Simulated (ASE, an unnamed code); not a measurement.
**A script that builds BH12C2I3N2 (P2_1/m) (80 atoms)**

The cell is an input for a DFT calculation. Recipe: BH12C2I3N2, space group P2_1/m, measured structure (Crystallography Open Database), 1 x 2 x 1 conventional cells; positions as measured.

Q: How is this cell built with ASE?

build.py (ASE 3.29.0):

```python
from ase.spacegroup import crystal

u = crystal(['B', 'H', 'H', 'H', 'H', 'H', 'H', 'H', 'C', 'C', 'I', 'I', 'I', 'N', 'N'], [[0.1311, 0.25, 0.7365], [0.302, 0.162, 0.951], [0.314, 0.35, 0.692], [0.078, 0.132, 0.983], [0.191, 0.25, 0.1277], [0.096, 0.134, 0.438], [0.224, 0.25, 0.425], [0.059, 0.116, 0.7], [0.1394, 0.25, 0.0104], [0.1581, 0.25, 0.4803], [0.32681, 0.75, 0.01629], [0.34934, 0.75, 0.34885], [0.36573, 0.75, 0.65759], [0.2427, 0.25, 0.9279], [0.249, 0.25, 0.6573]],
            spacegroup=11, setting=1, cellpar=[9.3387, 7.1393, 9.4837, 90, 118.495, 90])
atoms = u.repeat([1, 2, 1])
atoms.wrap()
atoms.write('structure.xyz')
print(atoms.get_chemical_formula(), len(atoms), 'atoms; cell', atoms.cell.cellpar().round(3))
```

```console
$ python build.py
C8H48B4I12N8 80 atoms; cell [  9.339  14.279   9.484  90.    118.495  90.   ]
```

The cell holds 80 atoms: 4 B, 48 H, 8 C, 12 I and 8 N. Cell: a = 9.339 Å, b = 14.279 Å, c = 9.484 Å, α = 90.0°, β = 118.5°, γ = 90.0°. It derives from BH12C2I3N2 (P2_1/m), repeated 1×2×1.

```xyz
80
Lattice="9.3387 0.0000 0.0000 0.0000 14.2786 0.0000 -4.5245 0.0000 8.3348" Properties=species:S:1:pos:R:3 pbc="T T T"
B    -2.1080    1.7848    6.1386
B     6.9222    5.3545    2.1962
H    -1.4825    1.1566    7.9264
H     6.2967    4.7262    0.4084
H     6.2967    5.9827    0.4084
H    -1.4825    2.4131    7.9264
H    -0.1986    2.4988    5.7677
H     5.0128    6.0684    2.5671
H     5.0128    4.6405    2.5671
H    -0.1986    1.0709    5.7677
H    -3.7192    0.9424    8.1931
H     8.5334    4.5120    0.1417
H     8.5334    6.1969    0.1417
H    -3.7192    2.6273    8.1931
H     1.2059    1.7848    1.0644
H     3.6083    5.3545    7.2705
H    -1.0852    0.9567    3.6507
H     5.8994    4.5263    4.6842
H     5.8994    6.1826    4.6842
H    -1.0852    2.6130    3.6507
H     0.1690    1.7848    3.5423
H     4.6452    5.3545    4.7925
H    -2.6162    0.8282    5.8344
H     7.4304    4.3978    2.5004
H     7.4304    6.3111    2.5004
H    -2.6162    2.7415    5.8344
C     1.2548    1.7848    0.0867
C     3.5594    5.3545    8.2481
C    -0.6967    1.7848    4.0032
C     5.5109    5.3545    4.3316
I     2.9783    5.3545    0.1358
I     1.8359    1.7848    8.1991
I     1.6840    5.3545    2.9076
I     3.1302    1.7848    5.4272
I     0.4402    5.3545    5.4809
I     4.3740    1.7848    2.8539
N    -1.9318    1.7848    7.7339
N     6.7460    5.3545    0.6009
N    -0.6486    1.7848    5.4785
N     5.4628    5.3545    2.8563
B    -2.1080    8.9241    6.1386
B     6.9222   12.4938    2.1962
H    -1.4825    8.2959    7.9264
H     6.2967   11.8655    0.4084
H     6.2967   13.1220    0.4084
H    -1.4825    9.5524    7.9264
H    -0.1986    9.6381    5.7677
H     5.0128   13.2077    2.5671
H     5.0128   11.7798    2.5671
H    -0.1986    8.2102    5.7677
H    -3.7192    8.0817    8.1931
H     8.5334   11.6513    0.1417
H     8.5334   13.3362    0.1417
H    -3.7192    9.7666    8.1931
H     1.2059    8.9241    1.0644
H     3.6083   12.4938    7.2705
H    -1.0852    8.0960    3.6507
H     5.8994   11.6656    4.6842
H     5.8994   13.3219    4.6842
H    -1.0852    9.7523    3.6507
H     0.1690    8.9241    3.5423
H     4.6452   12.4938    4.7925
H    -2.6162    7.9675    5.8344
H     7.4304   11.5371    2.5004
H     7.4304   13.4504    2.5004
H    -2.6162    9.8808    5.8344
C     1.2548    8.9241    0.0867
C     3.5594   12.4938    8.2481
C    -0.6967    8.9241    4.0032
C     5.5109   12.4938    4.3316
I     2.9783   12.4938    0.1358
I     1.8359    8.9241    8.1991
I     1.6840   12.4938    2.9076
I     3.1302    8.9241    5.4272
I     0.4402   12.4938    5.4809
I     4.3740    8.9241    2.8539
N    -1.9318    8.9241    7.7339
N     6.7460   12.4938    0.6009
N    -0.6486    8.9241    5.4785
N     5.4628   12.4938    2.8563
```

Bonds by pair of elements; cutoffs follow the first minimum of g(r), held within bounds set by covalent radii, and pairs that aren't listed don't count as bonded:

| pair A-B | cutoff (Å) | bonds | mean length (Å) | spread (Å) | shortest (Å) | B about A | A about B |
| --- | --- | --- | --- | --- | --- | --- | --- |
| H-C | 1.34 | 24 | 0.981 | 0.001 | 0.979 | 0.5 | 3 |
| H-N | 1.27 | 16 | 0.844 | 0.048 | 0.796 | 0.333 | 2 |
| H-B | 1.44 | 8 | 1.12 | 0 | 1.12 | 0.167 | 2 |
| I-I | 3.06 | 8 | 2.96 | 0.1 | 2.86 | 1.33 | 1.33 |
| C-N | 1.79 | 8 | 1.49 | 0.014 | 1.48 | 1 | 1 |
| N-B | 1.89 | 8 | 1.60 | 0.002 | 1.60 | 1 | 2 |

How many atoms have how many bonded neighbours:

| element | mean | 1 | 2 | 4 |
| --- | --- | --- | --- | --- |
| B | 4 | 0 | 0 | 4 |
| C | 4 | 0 | 0 | 8 |
| H | 1 | 48 | 0 | 0 |
| I | 1.33 | 8 | 4 | 0 |
| N | 4 | 0 | 0 | 8 |

Measured cost of the runs behind these results (BH12C2I3N2, 80 atoms), on shared hosts:

| program | run | level | k-mesh | cutoff | hardware | wall time |
| --- | --- | --- | --- | --- | --- | --- |
| ASE | building the cell | – | – | – | 1 thread of Intel Xeon at 2.80GHz (Skylake/Cascade Lake) | 1.3 s |
| unnamed code | SCF and DOS | PBE+D4 | 1×1×1 | 420 eV | 4 threads of AMD EPYC 9R45 (Zen 5) | 9.2 s |

[Logs are printed without paths, hosts, clocks, repeated set-up lines and the standing remarks that a program may print on its own settings, such as how far it seeks lower states.]

[Hosts, paths, dates, database ids (printed as entryN), source tags and the programs' standing remarks are cut or masked in the printed files.]
